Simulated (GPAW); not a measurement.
# S on a Se site in Cu2Se: the S K absorption edge, part 2 of 2

Aim: near-edge spectra at the defect, next to it and farther off in S on a Se site in Cu2Se.

GPAW 26.7.0; X-ray absorption from dipole matrix elements to empty bands, plane-wave PAW PBE.

So far. Step 7 (Spectrum with XCH, Cu atom 8): Main maxima below 24 eV (height): 3.4 eV (1.24) and 12.2 eV (1.47).  Step 7 (Spectrum with XCH, Cu atom 8): The total-energy difference is 9010.38 eV. One term is added: -29.93 eV, since the hole is spin-paired here and a spin-polarised one costs that much less in the free atom (computed apart). The photon energy is then 8980.45 eV. The tabulated edge of the element is 8979 eV. The functional leaves an error of a few eV in such absolute values.

## 8. Spectrum with XCH, Cu atom 9

The absorber has 2 Se at 2.51 Å, 1 Se at 2.52 Å and 1 Se at 2.53 Å (tetrahedral; 4.8 Å from the defect atom).

Input file xas.py:

```python
import numpy as np
from ase import Atoms
from ase.parallel import parprint, paropen
from gpaw import GPAW, PW, FermiDirac, Mixer, MixerDif, setup_paths
from gpaw.test import gen
setup_paths.insert(0, '.')
gen('Cu', name='fch1s', xcname='PBE', corehole=(1, 0, 1), write_xml=True)
from gpaw.mpi import world
world.barrier()

atoms = Atoms('SSe5Cu12',
    cell=[[2.901009, 5.802018, 2.901009],
     [5.802018, -2.901009, -2.901009],
     [-2.901009, 5.802018, -2.901009]],
    scaled_positions=[[0.9995508, 0.9997971, 0.9994301],
     [0.4990453, 0.3284452, 0.1652357],
     [0.9989771, 0.6667782, 0.3344897],
     [0.9978887, 0.3341482, 0.6682754],
     [0.4971423, 0.6695205, 0.8360848],
     [0.4990759, 0.9995655, 0.4997626],
     [0.3590855, 0.9994051, 0.878475],
     [0.8800201, 0.318057, 0.0411566],
     [0.3769736, 0.6644316, 0.2078958],
     [0.3753427, 0.3339023, 0.5413602],
     [0.8778656, 0.6802705, 0.7205108],
     [0.8798137, 0.9990473, 0.3563988],
     [0.1194157, 0.000804, 0.641733],
     [0.6244759, 0.3341378, 0.7919989],
     [0.1173349, 0.6823158, 0.9596074],
     [0.118967, 0.3166983, 0.2774146],
     [0.6247325, 0.6651144, 0.4567802],
     [0.6447679, 0.9976846, 0.1173891]],
    pbc=True)
atoms.calc = calc = GPAW(legacy_gpaw=True, mode=PW(400, force_complex_dtype=True), xc='PBE', setups={8: 'fch1s'},
    kpts={'size': (2, 3, 3), 'gamma': True}, occupations=FermiDirac(0.1),
    charge=-1, mixer=Mixer(0.1, 5, 50), maxiter=150,
    convergence={'density': 0.0001, 'eigenstates': 1e-6}, txt='scf.txt')
energy = atoms.get_potential_energy() + calc.get_reference_energy()
ef = calc.get_fermi_level()
out = dict(energy=energy, fermi=ef, forces=atoms.get_forces().tolist())
parprint(f'all-electron energy {energy:.4f} eV, Fermi level {ef:.4f} eV')
ev = np.array([[calc.get_eigenvalues(k, s) for k in range(len(calc.get_ibz_k_points()))] for s in range(calc.get_number_of_spins())])
out['homo'], out['lumo'], out['counts'] = ev[ev < ef].max(), ev[ev > ef].min(), sorted(set((ev < ef).sum((0, 2)).tolist()))
out['filled'] = (ev[:, 0] < ef).sum(1).tolist()

from ase.units import Ha
from gpaw.xas import dipole_matrix_elements
nb = int(calc.get_number_of_electrons() / 2) + 138
top, nb = nb, nb + 8 + nb // 12
nscf = calc.fixed_density(kpts={'size': (3, 3, 3), 'gamma': True}, nbands=nb,
    convergence={'bands': top, 'eigenstates': 1e-5}, maxiter=60, txt='nscf.txt')
cell = atoms.cell.array
ops = [cell.T @ U.T @ np.linalg.inv(cell.T) for U in nscf.wfs.kd.symmetry.op_scc]
E = np.arange(-6, 28, 0.1)
fwhm = np.interp(E, [4, 25], [1.55, 3.5])
Y, X, zero, highest = 0, 0, 1e9, 1e9
for spin in range(nscf.get_number_of_spins()):
    wfs = nscf.wfs
    A = dipole_matrix_elements(wfs.setups[8])
    eps = np.zeros((wfs.kd.nibzkpts, nb))
    d = np.zeros((3, A.shape[1], wfs.kd.nibzkpts, nb), complex)
    for kpt in wfs.kpt_u:
        if kpt.s == spin and 8 in kpt.P_ani:
            eps[kpt.k] = kpt.eps_n * Ha
            d[:, :, kpt.k] = (kpt.weight * wfs.nspins / 2) ** 0.5 * np.inner(A, kpt.P_ani[8])
    world.sum(eps)
    world.sum(d)
    T = np.einsum('amkn,bmkn->abkn', d, d.conj()).real
    T = sum(np.einsum('ai,ijkn,bj->abkn', R, T, R) for R in ops) / len(ops)
    empty = eps > ef
    zero, highest = min(zero, eps[empty].min()), min(highest, eps[:, top - 1].min())
    lines = [(eps, T, empty)] if spin == 0 else lines + [(eps, T, empty)]
for eps, T, empty in lines:
    f = np.einsum('aakn->akn', T).reshape(3, -1)
    x = eps.ravel() - zero
    w = np.interp(x, E, fwhm) / 2.35482
    g = np.exp(-0.5 * ((E[:, None] - x) / w) ** 2) / (w * (2 * np.pi) ** 0.5)
    Y = Y + (f * empty.ravel()) @ g.T
    X = X + (f * ~empty.ravel()) @ g.T
out.update(E=E.round(2).tolist(), xas=Y.tolist(), xes=X.tolist(), zero=zero, valid=highest - zero, nk=len(eps), nb=nb)
for i in range(0, len(E), 10):
    parprint(f'{E[i]:7.2f}', *(f'{v:10.3e}' for v in Y[:, i]))
import json
with paropen('out.json', 'w') as f:
    json.dump(out, f)
```

Run with:

```bash
$ OMP_NUM_THREADS=1 mpirun -n 4 gpaw python xas.py
```

The job ended after 4.1 min (4 MPI ranks of Arm Neoverse V1, shared host; peak memory 0.53 GiB).

The Cu K spectrum, Cu atom 9, excited-electron core hole (neutral cell) (energy from the lowest empty level; intensity scaled to a mean of 1 over the first 20 eV):

| E (eV) | isotropic | ε ∥ x | ε ∥ y | ε ∥ z |
| --- | --- | --- | --- | --- |
| -2.0 | 0.00 | 0.00 | 0.00 | 0.00 |
| -1.5 | 0.00 | 0.00 | 0.00 | 0.00 |
| -1.0 | 0.01 | 0.01 | 0.01 | 0.01 |
| -0.5 | 0.05 | 0.05 | 0.06 | 0.04 |
| 0.0 | 0.15 | 0.15 | 0.16 | 0.14 |
| 0.5 | 0.32 | 0.32 | 0.32 | 0.32 |
| 1.0 | 0.49 | 0.50 | 0.47 | 0.49 |
| 1.5 | 0.58 | 0.58 | 0.56 | 0.58 |
| 2.0 | 0.67 | 0.66 | 0.69 | 0.67 |
| 2.5 | 0.91 | 0.90 | 0.94 | 0.90 |
| 3.0 | 1.20 | 1.19 | 1.21 | 1.20 |
| 3.5 | 1.29 | 1.29 | 1.28 | 1.30 |
| 4.0 | 1.16 | 1.17 | 1.14 | 1.17 |
| 4.5 | 0.99 | 1.01 | 0.97 | 0.99 |
| 5.0 | 0.90 | 0.93 | 0.89 | 0.89 |
| 5.5 | 0.88 | 0.90 | 0.89 | 0.87 |
| 6.0 | 0.92 | 0.92 | 0.94 | 0.90 |
| 6.5 | 0.99 | 0.99 | 1.00 | 0.97 |
| 7.0 | 1.06 | 1.07 | 1.05 | 1.06 |
| 7.5 | 1.13 | 1.15 | 1.11 | 1.13 |
| 8.0 | 1.19 | 1.22 | 1.18 | 1.19 |
| 8.5 | 1.25 | 1.27 | 1.24 | 1.24 |
| 9.0 | 1.28 | 1.29 | 1.29 | 1.26 |
| 9.5 | 1.26 | 1.25 | 1.28 | 1.26 |
| 10.0 | 1.25 | 1.23 | 1.25 | 1.25 |
| 10.5 | 1.29 | 1.28 | 1.27 | 1.30 |
| 11.0 | 1.38 | 1.39 | 1.35 | 1.41 |
| 11.5 | 1.49 | 1.49 | 1.47 | 1.51 |
| 12.0 | 1.56 | 1.55 | 1.57 | 1.56 |
| 12.5 | 1.55 | 1.52 | 1.59 | 1.54 |
| 13.0 | 1.47 | 1.44 | 1.51 | 1.45 |
| 13.5 | 1.32 | 1.31 | 1.34 | 1.32 |
| 14.0 | 1.16 | 1.16 | 1.16 | 1.17 |
| 14.5 | 1.01 | 1.01 | 0.99 | 1.03 |
| 15.0 | 0.88 | 0.87 | 0.86 | 0.90 |
| 15.5 | 0.78 | 0.78 | 0.76 | 0.79 |
| 16.0 | 0.71 | 0.71 | 0.70 | 0.72 |
| 16.5 | 0.67 | 0.67 | 0.68 | 0.68 |
| 17.0 | 0.66 | 0.65 | 0.67 | 0.67 |
| 17.5 | 0.67 | 0.65 | 0.69 | 0.67 |
| 18.0 | 0.69 | 0.67 | 0.71 | 0.69 |
| 18.5 | 0.72 | 0.70 | 0.75 | 0.72 |
| 19.0 | 0.76 | 0.75 | 0.78 | 0.76 |
| 19.5 | 0.80 | 0.80 | 0.80 | 0.79 |
| 20.0 | 0.83 | 0.83 | 0.82 | 0.83 |
| 20.5 | 0.84 | 0.85 | 0.82 | 0.84 |
| 21.0 | 0.84 | 0.86 | 0.82 | 0.84 |
| 21.5 | 0.84 | 0.86 | 0.83 | 0.85 |
| 22.0 | 0.86 | 0.87 | 0.86 | 0.86 |
| 22.5 | 0.90 | 0.91 | 0.91 | 0.90 |
| 23.0 | 0.96 | 0.96 | 0.97 | 0.96 |
| 23.5 | 1.02 | 1.01 | 1.03 | 1.01 |
| 24.0 | 1.07 | 1.06 | 1.08 | 1.06 |
| 24.5 | 1.09 | 1.08 | 1.09 | 1.08 |
| 25.0 | 1.08 | 1.08 | 1.08 | 1.08 |

Main maxima below 24 eV (height): 3.4 eV (1.30), 9.0 eV (1.28) and 12.2 eV (1.57). 

The total-energy difference is 9010.32 eV. With the free-atom term of -29.93 eV for this edge, the photon energy is 8980.39 eV.

## 9. Site by site

| atom | surroundings | onset shift (eV) | energy of the highest intensity below 16 eV |
| --- | --- | --- | --- |
| 8 | 1 S at 2.39 Å and 3 Se at 2.55 Å (distorted tetrahedral; 2.4 Å from the defect atom) | +0.00 | 12.2 |
| 9 | 2 Se at 2.51 Å, 1 Se at 2.52 Å and 1 Se at 2.53 Å (tetrahedral; 4.8 Å from the defect atom) | -0.07 | 12.2 |

On one energy scale, from the first site's zero:

| E (eV) | atom 8 | atom 9 |
| --- | --- | --- |
| -2.0 | 0.00 | 0.00 |
| -1.0 | 0.01 | 0.01 |
| 0.0 | 0.16 | 0.17 |
| 1.0 | 0.51 | 0.50 |
| 2.0 | 0.68 | 0.70 |
| 3.0 | 1.15 | 1.22 |
| 4.0 | 1.11 | 1.13 |
| 5.0 | 0.86 | 0.90 |
| 6.0 | 0.92 | 0.93 |
| 7.0 | 1.05 | 1.07 |
| 8.0 | 1.15 | 1.20 |
| 9.0 | 1.24 | 1.28 |
| 10.0 | 1.25 | 1.25 |
| 11.0 | 1.35 | 1.40 |
| 12.0 | 1.47 | 1.56 |
| 13.0 | 1.39 | 1.45 |
| 14.0 | 1.16 | 1.14 |
| 15.0 | 0.93 | 0.86 |
| 16.0 | 0.78 | 0.70 |
| 17.0 | 0.74 | 0.66 |
| 18.0 | 0.77 | 0.69 |
| 19.0 | 0.84 | 0.77 |
| 20.0 | 0.90 | 0.83 |
| 21.0 | 0.91 | 0.84 |
| 22.0 | 0.92 | 0.87 |
| 23.0 | 0.98 | 0.97 |
| 24.0 | 1.06 | 1.07 |

## 10. Results

```yaml
absorber_and_edge: S K, atom 1 of the ground-state input (counted from 1)
surroundings: 1 Cu at 2.38 Å, 4 Cu at 2.39 Å, 1 Cu at 2.40 Å and 2 Cu at 2.41 Å (cubic; the defect atom itself)
highest_intensity_below_16_ev: 3.5 eV above the zero, height 2.88
photon_energy_of_the_zero_with_the_added_terms: 2467.6 eV (raw 2484.5 eV; uncertain by a few eV)
```

**Reading.** The S K edge of atom 1, with 1 Cu at 2.38 Å, 4 Cu at 2.39 Å, 1 Cu at 2.40 Å and 2 Cu at 2.41 Å (cubic; the defect atom itself), has its highest intensity of the first 16 eV at 3.5 eV above the zero, near 2471 eV in photon energy (uncertain by a few eV), 2.9 times the mean level of the first 20 eV (Gaussian full width 0.9 eV up to 4 eV, rising linearly to 3.5 eV at 25 eV). The Cu K spectra of the 2 sites differ in shape by up to 5 % r.m.s. after the best shift, and their zeros spread over 0.07 eV. At the S K edge of atom 1 polarisation matters most near 3.1 eV, where the curves differ by 0.3 on this scale. The cell shows no gap over 0.35 eV; the host's own band filling, the defect's levels or the functional may be the cause. In so small a cell the defects form an ordered array, and no site is far from one. The mesh is coarse (0.36 Å⁻¹ between points), so small maxima may be mesh ripples. Lifetime broadening is put in by hand, and intensities beyond about 20 eV depend on it and on the partial waves.

[Logs are printed without paths, hosts, clocks, repeated set-up lines and the standing remarks that a program may print on its own settings, such as how far it seeks lower states.]

[Hosts, paths, dates, database ids (printed as entryN), source tags and the programs' standing remarks are cut or masked in the printed files.]

[Lists of maxima count a maximum above −3 eV only where it reaches 4 % of the highest in the window and stands out from its surroundings by 2 % of it (1.5 % where it reaches 55 %); shoulders and weaker maxima are passed over, and of the rest the first, up to two pre-edge ones and the few strongest are named.]
